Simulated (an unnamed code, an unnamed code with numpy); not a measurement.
## Al2O3: Seebeck coefficient, 900 K against p-type doping, fitted and tested on a withheld row

System: Al2O3, 4 Al and 6 O in the cell, space group C2/c. Cell as run: a = 5.236, b = 5.236, c = 5.100 Å, angles 110.1, 110.1, 66.4°, 10 atoms. From the study “Al2O3: band edges, effective masses and transport”.

Method: DFT PBEsol, scalar-relativistic, plane waves, PAW; PAW set soft_1 (unnamed code). Settings shared by all rows: cutoff 600 eV. Semilocal functionals usually give gaps that are too small, and light masses that are too light along with them.

Boltzmann transport in rigid bands with a constant relaxation time, without phonon drag. Mean of the diagonal.

The table, with one value held back:

```
p-type doping (cm⁻³)  Seebeck coefficient, 900 K (μV/K)
            1.000e17                             1026.8
            1.000e18                              828.4
            3.000e18                              733.8
            1.000e19                              630.1
            3.000e19                                  ?
            1.000e20                              432.3
            3.000e20                              339.1
            1.000e21                              240.3
```

Q: Fit the rows given and predict the Seebeck coefficient, 900 K at p-type doping = 3.000e19 cm⁻³.

**Law.** For a non-degenerate semiconductor the Seebeck coefficient moves by (k/e) ln 10 = 198 μV/K for each decade of carriers, a straight line in log10 n. Only rows with |S| over 200 μV/K (a picked bound, near the onset of degeneracy) and past any maximum of |S| are used. In symbols, S = c0 + c1 log10 n, with Seebeck coefficient, 900 K in μV/K.

**Fit.** Least squares on 7 rows: the means are 19.1363 for log10 n and 604.4 for the value; the sums about the means are Sxx = 12.325 and Sxy = -2428.62. So c1 = Sxy/Sxx = -197.048 and c0 = 604.4 − c1 × 19.1363 = 4375.17.

```
p-type doping (cm⁻³)  log10 n  computed      fit  computed − fit
            1.000e17       17    1026.8  1025.35            1.45
            1.000e18       18     828.4   828.31            0.09
            3.000e18   18.477     733.8   734.31           -0.51
            1.000e19       19     630.1   631.26           -1.16
            1.000e20       20     432.3   434.21           -1.91
            3.000e20   20.477     339.1   340.22           -1.12
            1.000e21       21     240.3   237.16            3.14
```

The slope is -197 μV/K a decade, 99 % of the non-degenerate 198.

**Prediction.** At p-type doping = 3.000e19 cm⁻³, log10 n = 19.477, so the law predicts 537.27 μV/K. The computed value is 535.6 μV/K, 1.67 below the prediction (0.3 % of it). The row lies between fitted rows, so this is an interpolation. The miss is about equal to the rms residual of the fit, 1.62.

Measured cost of this study's runs, whether or not they are used above (unnamed code, PBEsol, Al2O3, 10 atoms, k-mesh 4×4×4, cutoff 600 eV), all on 4 threads of Arm Neoverse V1, shared host:

| run | dense mesh | runs | wall time |
| --- | --- | --- | --- |
| SCF | – | 1 | 5.8 s |
| cell relaxation | – | 2 | 13 to 22 s each |
| SCF, dense-mesh levels and bands, from a saved state | 6×6×6 | 1 | 11 s |
| SCF and states at listed k-points, from a saved state | – | 1 | 12 s |

Each time is that of one step. Some steps read the files of earlier runs, which need not all be listed here.

[Launcher and loader lines and one remark on files are left out of these logs.]

[Logs are printed without paths, hosts, clocks, repeated set-up lines and the standing remarks that a program may print on its own settings, such as how far it seeks lower states.]

[Hosts, paths, dates, database ids (printed as entryN), source tags and the programs' standing remarks are cut or masked in the printed files.]
